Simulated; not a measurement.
# CsPbBr3 (Pm-3m): the gap under strain at three levels

Aim: how the gap of CsPbBr3 (Pm-3m) follows strain, by a semilocal functional, a hybrid and G0W0.

Program: an electronic-structure code. Level of theory: a semilocal functional, HSE06 and G0W0, plane waves, PAW. Results are calculated unless marked as measured.

**1. Set-up**

It takes space group Pm-3m (No. 221, cubic). The conventional cell has a = 5.949 Å, b = 5.949 Å, c = 5.949 Å, α = 90.00°, β = 90.00°, γ = 90.00°. Nearest to Cs lie 12 Br at 4.21 Å. Pb has 6 Br at 2.97 Å nearest. Nearest to Br lie 2 Pb at 2.97 Å and 4 Cs at 4.21 Å. Farther neighbours and most contacts between anions are not listed.

The start is the Materials Project's (PBE, PBE+U or r2SCAN) relaxed structure. Spin-orbit coupling is left out unless a step names it.

**2. Unstrained: relaxing the ions**

A relaxation at this level of theory: leftover forces would pass straight into the levels.

This step: DFT, PBE, plane waves, PAW; PAW set soft_1.

The input, input.yaml:

```yaml
crystal:
  lattice:
    - [5.94863082, 0.0, 0.0]
    - [0.0, 5.94863082, 0.0]
    - [0.0, 0.0, 5.94863082]
  atoms:
    - { symbol: Cs, position: [0.0, 0.0, 0.0] }
    - { symbol: Pb, position: [0.5, 0.5, 0.5] }
    - { symbol: Br, position: [0.5, 0.5, 0.0] }
    - { symbol: Br, position: [0.5, 0.0, 0.5] }
    - { symbol: Br, position: [0.0, 0.5, 0.5] }
kpoints:
  mp_grid: { grid: [4, 4, 4] }
hamiltonian:
  xc: pbe
  pseudopotentials: { kind: paw, paw: { folder: soft_1 } }
scf:
  occupations: { method: fermi_dirac, width: 0.02 }
relax:
  f_tol: 0.01
```

Launch:

```console
> dft run input.yaml --threads 3 --pin off --max-ram 92160MiB --backend cuda --events-out ev --progress --plain --runs-dir out --devices 1 --max-vram 13GiB
```

Numbers of over 12 decimals in the logs are rounded to 6 here.

The program printed:

```text
GPUs: using 1 of 1 available (devices: 1).
Engine: dft, x86_64-unknown-linux-gnu
Pseudopotentials: kind: paw
Pseudopotential: Cs, paw, valence charge 9, recommended cutoff 420 eV (normal), soft_1/Cs.paw
Pseudopotential: Pb, paw, valence charge 14, recommended cutoff 420 eV (normal), soft_1/Pb.paw
Pseudopotential: Br, paw, valence charge 7, recommended cutoff 420 eV (normal), soft_1/Br.paw
Functional definition: PBE
  parameter kappa = 0.804
  parameter beta = 0.066725
  exchange = pbe_x(kappa = kappa, mu = beta*pi^2/3)
  correlation = pbe_c(beta = beta)
device memory: the entry about to start is reckoned to put 1.2 GiB on a device that reports 54.7 GiB free (of which the cap on the GPU budget leaves the run 13.0 GiB)
GPU FFT provider: cuFFT
GPU libraries: cuBLAS 13.8.2, cuFFT 12.4.0, cuSOLVER 12.3.4
Crystal: 5 atoms, lattice volume = 210.499 Å³
Basis set: ecut = 420 eV, 4067 PW (Γ), exchange–correlation on 80×80×80 points (8 copies of the dense FFT grid, shifted against one another)
Bands: 27, of which v1, the nominal top of the filled ones, is band 22 counted from 1 (21 counted from 0)
Symmetry: 48 space group operations
Space group: Pm-3m (ITA 221), of the structure as read, at distance tolerance 5.9e-5 Å
k-points: 10 of 64
Non-local potential: Cs, projectors of the file, l = 0: 3, l = 1: 2, l = 2: 2, l = 3: 2
Non-local potential: Pb, projectors of the file, l = 0: 2, l = 1: 2, l = 2: 2, l = 3: 1
Non-local potential: Br, projectors of the file, l = 0: 2, l = 1: 2, l = 2: 2
PAW form: soft (Blöchl's): semilocal exchange-correlation on the pseudo side does not see the compensation charge
PAW one-centre angular grid: Cs, 194 points (default); XC on 64 Gauss nodes
PAW one-centre angular grid: Pb, 590 points (default); XC on 64 Gauss nodes
PAW one-centre angular grid: Br, 110 points (default); XC on 64 Gauss nodes
Initial density: superposition of atomic densities (chi_scale 0.1, normalization cell, long waves kept (reshape's long-wave potential 0.01 eV rms))
Initial wavefunctions: pseudopotential atomic-orbital guess
GPU buffer pool allocated for 64000 grid points (all kernels)
GPU transforms: local potential and band sums: pruned to the plane-wave sphere, on 40×40×40
Functional: x = pbe(κ = 0.804, μ = 0.219515), c = pbe(β = 0.066725)
SCF iter   1: F=—  HF=-25936.842599 eV  |F-HF|=—  |Δ(HF+E_count)|=         —  Δρ=1.90e-2  dr2=1.98e0  ethr=3.10e-3  ⟨swp⟩=7.1  Hψ=1329  notcnv=0
preconditioner: auto → Resta (q_TF=auto, 2.102 Å⁻¹)  ε∞=2.8  [insulator: Δε(μ)=1.611 eV  Ē_g=12.221 eV  σ=0.020 eV  W_gap=1.00  n_scr=26 (ndim 8)  ℏωp=16.6 eV  f_vac=0.013  D(μ)=0.00/eV (n_scr^D=0)  ε∞_Penn≈2.8]
SCF iter   2: F=—  HF=-25936.168729 eV  |F-HF|=—  |Δ(HF+E_count)|=   6.74e-1  Δρ=9.89e-3  dr2=6.88e-1  ethr=3.10e-3  ⟨swp⟩=3.0  Hψ=440  notcnv=0  defer=9
SCF iter   3: F=—  HF=-25935.842847 eV  |F-HF|=—  |Δ(HF+E_count)|=   3.26e-1  Δρ=2.36e-3  dr2=1.77e-2  ethr=1.56e-3  ⟨swp⟩=4.1  Hψ=929  notcnv=0  defer=10
SCF iter   4: F=—  HF=-25935.842073 eV  |F-HF|=—  |Δ(HF+E_count)|=   7.75e-4  Δρ=8.26e-4  dr2=2.04e-3  ethr=4.02e-5  ⟨swp⟩=3.0  Hψ=593  notcnv=0  defer=10
SCF iter   5: F=—  HF=-25935.842122 eV  |F-HF|=—  |Δ(HF+E_count)|=   4.91e-5  Δρ=1.69e-4  dr2=6.02e-5  ethr=4.64e-6  ⟨swp⟩=2.5  Hψ=506  notcnv=0  defer=10
SCF iter   6: F=—  HF=-25935.842117 eV  |F-HF|=—  |Δ(HF+E_count)|=   5.36e-6  Δρ=2.94e-5  dr2=2.65e-6  ethr=1.37e-7  ⟨swp⟩=2.0  Hψ=466  notcnv=0  defer=10
SCF iter   7: F=—  HF=-25935.842120 eV  |F-HF|=—  |Δ(HF+E_count)|=   3.64e-6  Δρ=5.31e-6  dr2=1.07e-7  ethr=6.03e-9  ⟨swp⟩=2.0  Hψ=480  notcnv=0  defer=10
SCF iter   8: F=-25935.842120 eV  HF=-25935.842120 eV  |F-HF|=6.76e-9  |Δ(HF+E_count)|=   8.73e-8  Δρ=1.97e-6  dr2=8.75e-9  ethr=2.27e-10  ⟨swp⟩=4.4  Hψ=955  notcnv=0
SCF 1 converged in 8 iterations: F = -25935.842120 eV  dr2 = 8.75e-9
[...]
relax step   1: F+E_penalty+E_count = -25935.84212038 eV  Δ(F+E_penalty+E_count) = +0.000e0 eV  max|allowed force component| = 8.804e-25 eV/Å  Δτ_max = 0.0000 Å  (8 SCF iters, accepted)
SCF converged after 8 iterations
Free energy (F): -25935.842120 eV
Harris-Foulkes:  -25935.842120 eV  (|F-HF|=6.76e-9)
Internal energy: -25935.842120 eV  (E = F + TS)
E sigma→0 (E₀):  -25935.842120 eV
Fermi energy:    4.159053 eV
--- Per-component energies (eV) ---
  E_band       = -252.610952
  E_kinetic    = 829.859606
  E_local      = -2598.488168  (includes V_loc(G=0)·N_el)
  E_nonlocal   = 482.110993
  E_hartree    = 961.986662
  E_xc         = -977.543901
  E_vxc        = -603.579509  (∫ρ·V_xc dr)
  E_paw        = -22391.063470  (= ΣΔE_a)
  E_vpaw       = -286.488638  (= ΣTr[D̂ρ^β])
  E_aug_tail   = -0.000017  (compensation charges beyond the density's cutoff)
  E_ewald      = -2242.703825
  E_smearing   = -0.000000  (= −TS)
  E_closure    = -0.000000  (closes the sum)
  Σ components = -25935.842120   (vs F -25935.842120, Δ=0.00e0)
--- Forces (eV/Å), atoms counted from 1 ---
  atom   1  Cs    -0.00000000    -0.00000000    -0.00000000
  atom   2  Pb     0.00000000    -0.00000000     0.00000000
  atom   3  Br     0.00000000     0.00000000    -0.00000000
  atom   4  Br     0.00000000     0.00000000     0.00000000
  atom   5  Br     0.00000000    -0.00000000     0.00000000
  max |Σ_I F_I| component: 1.51e-24 eV/Å
--- Relaxed structure (1 steps of the walk, 1 accepted, 0 SCFs on fresh bases) ---
  F+E_penalty+E_count = -25935.84212038 eV   max|allowed force component| = 8.804e-25 eV/Å
  atoms:
    - { symbol: Cs, position: [0.0, 0.0, 0.0] }
    - { symbol: Pb, position: [0.500000, 0.500000, 0.500000] }
    - { symbol: Br, position: [0.500000, 0.500000, 0.0] }
    - { symbol: Br, position: [0.500000, 0.0, 0.500000] }
    - { symbol: Br, position: [0.0, 0.500000, 0.500000] }
```

Elapsed: 3.5 s, on 1 × NVIDIA H100 80GB HBM3 (shared by 6 runs) with 3 threads of AMD EPYC 7R13 (Zen 3), shared host; peak memory 0.96 GiB.

The forces vanish from the start, and no atom moves.

**3. Unstrained: PBE**

input.yaml, the sections that differ from step 2:

```yaml
kpoints:
  mp_grid: { grid: [4, 4, 4] }
  band_path:
    path: [[0.0, 0.0, 0.0], [0.0, 0.5, 0.0], [0.5, 0.5, 0.0], [0.5, 0.5, 0.5]]
    npoints: 1
scf:
  occupations: { method: fermi_dirac, width: 0.02 }
  n_extra_bands: 5
output:
  eigenvalues: true
  forces: true
  stress: true
  write_density: true
  write_potential: true
  elf: true
  volumetric_format: npy
# crystal, hamiltonian: as in step 2
# relax: removed
```

The program printed:

```text
[...]
GPUs: using 1 of 1 available (devices: 1).
[...]
GPU FFT provider: cuFFT
GPU libraries: cuBLAS 13.8.2, cuFFT 12.4.0, cuSOLVER 12.3.4
Crystal: 5 atoms, lattice volume = 210.499 Å³
Basis set: ecut = 420 eV, 4067 PW (Γ), exchange–correlation on 80×80×80 points (8 copies of the dense FFT grid, shifted against one another)
Bands: 27, of which v1, the nominal top of the filled ones, is band 22 counted from 1 (21 counted from 0)
Symmetry: 48 space group operations
[...]
k-points: 10 of 64
[...]
GPU buffer pool allocated for 64000 grid points (all kernels)
[...]
SCF iter   1: F=—  HF=-25936.842600 eV  |F-HF|=—  |Δ(HF+E_count)|=         —  Δρ=1.90e-2  dr2=1.98e0  ethr=3.10e-3  ⟨swp⟩=7.1  Hψ=1332  notcnv=0
[...]
SCF iter   8: F=-25935.842120 eV  HF=-25935.842120 eV  |F-HF|=6.80e-9  |Δ(HF+E_count)|=   9.04e-8  Δρ=1.97e-6  dr2=8.78e-9  ethr=2.27e-10  ⟨swp⟩=16.1  Hψ=2322  notcnv=0
SCF 1 converged in 8 iterations: F = -25935.842120 eV  dr2 = 8.78e-9
[...]
concurrent solve slots: 2 of 3 are kept, ahead of what memory takes: no pass of the eigensolver takes more rounds on 2
[...]
NSCF: frozen V_eff on 4 k-points
SCF converged after 8 iterations
Free energy (F): -25935.842120 eV
[...]
Internal energy: -25935.842120 eV  (E = F + TS)
E sigma→0 (E₀):  -25935.842120 eV
Fermi energy:    4.159053 eV
[...]
--- Stress (GPa, compression-positive) ---
        0.620011       0.000000       0.000000
        0.000000       0.620011       0.000000
       -0.000000       0.000000       0.620011
  P = ⅓ Tr σ = 0.6200 GPa (6.200 kbar)
--- Band table (eV; the first three rows and the last of 10) ---
  k-point 0: bands = [... 18 lower, 1.4247, 1.5252, 1.5252, 1.5252, 6.5081, 7.6668, 7.6668, 8.4074, ... 1 higher]
  k-point 1: bands = [... 18 lower, 1.3654, 1.4728, 1.4728, 1.5351, 7.0329, 7.6444, 8.0295, 8.0846, ... 1 higher]
  k-point 2: bands = [... 18 lower, 1.3086, 1.4323, 1.4323, 2.0235, 5.9786, 7.9162, 8.5334, 8.6245, ... 1 higher]
  k-point 9: bands = [... 18 lower, 1.8772, 1.8772, 1.8772, 3.3258, 5.0142, 5.0142, 5.0142, 8.0032, ... 1 higher]
```

Wall time 6 s (1 × NVIDIA H100 80GB HBM3 (shared by 6 runs) with 3 threads); peak memory 0.97 GiB; 4.7 s of CPU time.

Numbers from this step:

| Property | Result |
| --- | --- |
| pressure | 0.6200 GPa |
| gap | 1.688 eV |
| valence top at | R |
| conduction bottom at | R |
| least direct gap | 1.688 eV |

The gap is direct, at (0.500, 0.500, 0.500).

**4. Unstrained: G0W0**

G0W0 replaces the xc potential by the self-energy, built once from these orbitals. Only a window of levels is corrected, while the sums run over the empty bands that the input names. This step takes PAW set soft_1 files.

This step: G0W0 on PBE, plane waves, PAW; PAW set soft_1.

input.yaml, the sections that differ from step 3:

```yaml
kpoints:
  mp_grid: { grid: [4, 4, 4] }
scf:
  occupations: { method: fixed }
gw:
  n_empty_bands: 791
  ecut_chi: 140
  qp_bands: [v2, c2]
  qp_kpoints: band_edges
  screening: { model: contour_deformation }
# crystal, hamiltonian: as in step 3
# output: removed
```

The program printed:

```text
GPUs: using 1 of 1 available (devices: 1).
[...]
GPU FFT provider: cuFFT
GPU libraries: cuBLAS 13.8.2, cuFFT 12.4.0, cuSOLVER 12.3.4
Crystal: 5 atoms, lattice volume = 210.499 Å³
Basis set: ecut = 420 eV, 4067 PW (Γ)
Bands: 27, of which v1, the nominal top of the filled ones, is band 22 counted from 1 (21 counted from 0)
Symmetry: 48 space group operations
[...]
k-points: 10 of 64
[...]
GPU buffer pool allocated for 64000 grid points (all kernels)
[...]
SCF iter   1: F=—  HF=-25936.843544 eV  |F-HF|=—  |Δ(HF+E_count)|=         —  Δρ=1.90e-2  dr2=1.99e0  ethr=3.10e-3  ⟨swp⟩=4.8  Hψ=1135  notcnv=0  defer=14
[...]
SCF iter   8: F=-25935.842206 eV  HF=-25935.842206 eV  |F-HF|=6.66e-9  |Δ(HF+E_count)|=   1.10e-7  Δρ=2.18e-6  dr2=1.13e-8  ethr=2.27e-10  ⟨swp⟩=11.6  Hψ=1223  notcnv=0
SCF 1 converged in 8 iterations: F = -25935.842206 eV  dr2 = 1.13e-8
[...]
NSCF: frozen V_eff on 10 k-points, pencils in batches of 32, up to order 108
[...]
G₀W₀ screening: q 1/10
[... further progress lines ...]
SCF converged after 8 iterations
Free energy (F): -25935.842206 eV
[...]
Internal energy: -25935.842206 eV  (E = F + TS)
E sigma→0 (E₀):  -25935.842206 eV
Fermi energy:    3.325888 eV
[...]
--- Band table (eV; the first three rows and the last of 10) ---
  k-point 0: bands = [... 18 lower, 1.4247, 1.5252, 1.5252, 1.5252, 6.5084, 7.6671, 7.6671, 8.4074, ... 1 higher]
  k-point 1: bands = [... 18 lower, 1.3654, 1.4728, 1.4728, 1.5351, 7.0332, 7.6445, 8.0298, 8.0850, ... 1 higher]
  k-point 2: bands = [... 18 lower, 1.3086, 1.4323, 1.4323, 2.0235, 5.9786, 7.9165, 8.5338, 8.6249, ... 1 higher]
  k-point 9: bands = [... 18 lower, 1.8773, 1.8773, 1.8773, 3.3259, 5.0142, 5.0142, 5.0142, 8.0032, ... 1 higher]
--- G₀W₀: contour deformation, 7 samples at zero and on the imaginary axis and 2 off it, 64 q-points, 791 empty bands' worth ---
  eigenvalues of the whole cell's RPA ε∞ on this k-mesh (on a slab, of 1 + 4πα/V) = 5.2082, 5.2082, 5.2082; static W/v taken at q = 0 is 0.192004
  bands read: the sum over 813 bands ends inside a degenerate multiplet in 2 slots, whose members it reads at an even weight; the widest, k=0: bands 813 to 814 (counted from 1) at 1/2 each
  gw.qp_kpoints: band_edges: 4 of 10 stored k-points solved, in 1 pass; an edge of the gap read off the rows below is read off those points alone
    valence top: of the k-points left out ik 5 came nearest to being solved in a further pass, in band 22 (counted from 1, as in the quasiparticle table): it holds the edge there only if its correction is more favourable than any solved in that band by at least 0.639 eV; those differ by 0.400 eV
    conduction bottom: of the k-points left out ik 5 came nearest to being solved in a further pass, in band 23 (counted from 1, as in the quasiparticle table): it holds the edge there only if its correction is more favourable than any solved in that band by at least 0.438 eV; those differ by 0.106 eV
    ik  band        ε_KS         Σx   Σc(E_QP)       V_xc       Z   E_QP_lin       E_QP  E_QP is
     0    21      1.5252   -19.1948     2.6151   -15.3550  0.7364     0.2465     0.3004  root
     0    22      1.5252   -19.1948     2.6151   -15.3550  0.7364     0.2465     0.3004  root
     0    23      6.5084    -3.5923    -3.2274    -7.0298  0.8219     6.7192     6.7184  root
     0    24      7.6671    -3.3133    -3.2482    -6.9199  0.8201     8.0281     8.0256  root
     7    21      1.7184   -19.2769     2.6207   -15.3998  0.7385     0.4057     0.4619  root
     7    22      2.2894   -18.8702     1.3274   -16.6217  0.7585     1.3464     1.3684  root
     7    23      5.5136    -8.8175    -3.3509   -12.4843  0.7837     5.8315     5.8296  root
     7    24      6.8649    -9.2132    -3.6504   -13.2298  0.7657     7.2346     7.2311  root
[...]
9    21      1.8773   -19.5221     2.5697   -15.7097  0.7404     0.5814     0.6346  root
     9    22      3.3259   -19.1491     0.7420   -17.5821  0.7706     2.4866     2.5010  root
     9    23      5.0142    -7.9909    -3.2760   -11.5512  0.7911     5.3000     5.2985  root
     9    24      5.0142    -7.9909    -3.2760   -11.5512  0.7911     5.3000     5.2985  root
```

It took 22 s on 1 × NVIDIA H100 80GB HBM3 (shared by 6 runs) with 3 threads; peak memory 2.9 GiB; 34 s of CPU time.

Numbers from this step:

| Property | Result |
| --- | --- |
| bands summed | 813 |
| RPA ε∞ on this mesh (eigenvalues) | 5.208, 5.208, 5.208 |
| plane waves in the screening matrix | 751 |
| q-points in the mesh | 64 |
| G0W0 gap on the mesh | 2.798 eV |
| k of the valence top | -0.5, -0.5, -0.5 |
| k of the conduction bottom | -0.5, -0.5, -0.5 |
| starting gap on the mesh | 1.688 eV |
| Z at the valence top | 0.7706 |
| Z at the conduction bottom | 0.7911 |
| least direct G0W0 gap on the computed points | 2.798 eV |

The gap on the mesh goes from 1.69 eV to 2.80 eV, a correction of +1.11 eV. Between the two edge states, bare exchange in place of the xc potential would open the gap by 5.13 eV, and correlation takes back 4.02 eV.

**5. Unstrained: HSE06**

The screened hybrid is the usual rung above semilocal functionals: a quarter of exact exchange, cut off beyond a few ångström.

This step: DFT, HSE06, plane waves, PAW; PAW set soft_1.

The input, input.yaml:

```yaml
crystal:
  lattice:
    - [5.94863082, 0.0, 0.0]
    - [0.0, 5.94863082, 0.0]
    - [0.0, 0.0, 5.94863082]
  atoms:
    - { symbol: Cs, position: [0.0, 0.0, 0.0] }
    - { symbol: Pb, position: [0.5, 0.5, 0.5] }
    - { symbol: Br, position: [0.5, 0.5, 0.0] }
    - { symbol: Br, position: [0.5, 0.0, 0.5] }
    - { symbol: Br, position: [0.0, 0.5, 0.5] }
kpoints:
  mp_grid: { grid: [2, 2, 2] }
  band_path:
    path: [[0.0, 0.0, 0.0], [0.0, 0.5, 0.0], [0.5, 0.5, 0.0], [0.5, 0.5, 0.5]]
    npoints: 1
hamiltonian:
  xc: hse06
  pseudopotentials: { kind: paw, paw: { folder: soft_1 } }
scf:
  occupations: { method: fixed }
  n_extra_bands: 5
output:
  eigenvalues: true
```

The program printed:

```text
[...]
GPUs: using 1 of 1 available (devices: 1).
[...]
davidson cushion auto → on  (no smearing: the cushion is to keep the highest requested band from converging to the state above it; pin scf.eigensolver.cushion to override)
[...]
GPU FFT provider: cuFFT
GPU libraries: cuBLAS 13.8.2, cuFFT 12.4.0, cuSOLVER 12.3.4
Crystal: 5 atoms, lattice volume = 210.499 Å³
Basis set: ecut = 420 eV, 4067 PW (Γ)
Bands: 27, of which v1, the nominal top of the filled ones, is band 22 counted from 1 (21 counted from 0)
Symmetry: 48 space group operations
[...]
k-points: 4 of 8
[...]
GPU buffer pool allocated for 64000 grid points (all kernels)
[...]
SCF iter   1: F=—  HF=-25936.167944 eV  |F-HF|=—  |Δ(HF+E_count)|=         —  Δρ=1.83e-2  dr2=1.93e0  ethr=1.00e-1  ⟨swp⟩=5.8  Hψ=309  notcnv=0
[...]
hybrid SCF converged: 2 outer / 8 inner (+5 warm-up), last move |dexx| = 5.02e-7 eV, tail = 5.80e-8 eV
Stability not checked: this state was not tested for a lower state beside it, because the functional holds exact exchange (a hybrid, or Hartree-Fock), whose exchange loop this test does not read (fock_operator; see scf.lower_state_search)
Free energy (F): -25949.506539 eV
Frozen-core exchange: fock
[...]
Internal energy: -25949.506539 eV  (E = F + TS)
E sigma→0 (E₀):  -25949.506539 eV
Fermi energy:    2.836249 eV
[...]
--- Band table (eV) ---
  k-point 0: bands = [... 18 lower, 0.6119, 0.7386, 0.7386, 0.7386, 6.8131, 7.9886, 7.9886, 8.7510, ... 1 higher]
  k-point 1: bands = [... 18 lower, 0.4999, 0.6347, 0.6347, 1.3611, 6.2186, 8.2739, 8.8539, 9.0057, ... 1 higher]
  k-point 2: bands = [... 18 lower, 0.3970, 0.4837, 1.0970, 2.1183, 5.7381, 5.7381, 8.6013, 9.0839, ... 1 higher]
  k-point 3: bands = [... 18 lower, 1.1071, 1.1071, 1.1071, 2.8362, 5.2053, 5.2053, 5.2053, 8.3387, ... 1 higher]
```

It took 12 s on 1 × NVIDIA H100 80GB HBM3 (shared by 6 runs) with 3 threads; peak memory 1.1 GiB; 16 s of CPU time.

Numbers from this step:

| Item | Value |
| --- | --- |
| gap | 2.369 eV |
| valence top at | R |
| conduction bottom at | R |
| least direct gap | 2.369 eV |
| exact-exchange fraction | 0.25 |

The gap stands +0.68 eV against PBE.

**6. Hydrostatic +3.0 %: relaxing the ions**

This step: DFT, PBE, plane waves, PAW; PAW set soft_1.

The cell differs from the one that the last finished run ended in (a 5.949 → 6.127 Å, b 5.949 → 6.127 Å, c 5.949 → 6.127 Å).

The input, input.yaml:

```yaml
crystal:
  lattice:
    - [6.1270897446, 0.0, 0.0]
    - [0.0, 6.1270897446, 0.0]
    - [0.0, 0.0, 6.1270897446]
  atoms:
    - { symbol: Cs, position: [0.0, 0.0, 0.0] }
    - { symbol: Pb, position: [0.5, 0.5, 0.5] }
    - { symbol: Br, position: [0.5, 0.5, 0.0] }
    - { symbol: Br, position: [0.5, 0.0, 0.5] }
    - { symbol: Br, position: [0.0, 0.5, 0.5] }
kpoints:
  mp_grid: { grid: [4, 4, 4] }
hamiltonian:
  xc: pbe
  pseudopotentials: { kind: paw, paw: { folder: soft_1 } }
scf:
  occupations: { method: fermi_dirac, width: 0.02 }
relax:
  f_tol: 0.01
```

The program printed:

```text
GPUs: using 1 of 1 available (devices: 1).
[...]
GPU FFT provider: cuFFT
GPU libraries: cuBLAS 13.8.2, cuFFT 12.4.0, cuSOLVER 12.3.4
Crystal: 5 atoms, lattice volume = 230.018 Å³
Basis set: ecut = 420 eV, 4457 PW (Γ), exchange–correlation on 90×90×90 points (8 copies of the dense FFT grid, shifted against one another)
Bands: 27, of which v1, the nominal top of the filled ones, is band 22 counted from 1 (21 counted from 0)
[...]
Internal energy: -25935.814873 eV  (E = F + TS)
E sigma→0 (E₀):  -25935.814873 eV
Fermi energy:    3.169320 eV
[...]
--- Relaxed structure (1 steps of the walk, 1 accepted, 0 SCFs on fresh bases) ---
  F+E_penalty+E_count = -25935.81487315 eV   max|allowed force component| = 1.049e-24 eV/Å
  atoms:
    - { symbol: Cs, position: [0.0, 0.0, 0.0] }
    - { symbol: Pb, position: [0.5, 0.5, 0.5] }
    - { symbol: Br, position: [0.5, 0.5, 0.0] }
    - { symbol: Br, position: [0.5, 0.0, 0.5] }
    - { symbol: Br, position: [0.0, 0.5, 0.5] }
[key lines of the parts left out:]
SCF converged after 8 iterations
Free energy (F): -25935.814873 eV
```

Elapsed: 6 s, on 1 × NVIDIA H100 80GB HBM3 (shared by 6 runs) with 3 threads; peak memory 0.94 GiB; 3 s of CPU time.

The forces vanish from the start, and no atom moves.

(Continued in part 2 of 4.)

[Paths, hosts, dates, memory and timing lines, banners, echoed tables and standing remarks are left out of the program output.]

[Logs are printed without paths, hosts, clocks, repeated set-up lines and the standing remarks that a program may print on its own settings, such as how far it seeks lower states.]

[Runs of the session that timed out or met a known fault of the program may be left out.]

[Cells called generated may have been cut or substituted from an entry of the Crystallography Open Database or the Materials Project.]

[Hosts, paths, dates, database ids (printed as entryN), source tags and the programs' standing remarks are cut or masked in the printed files.]
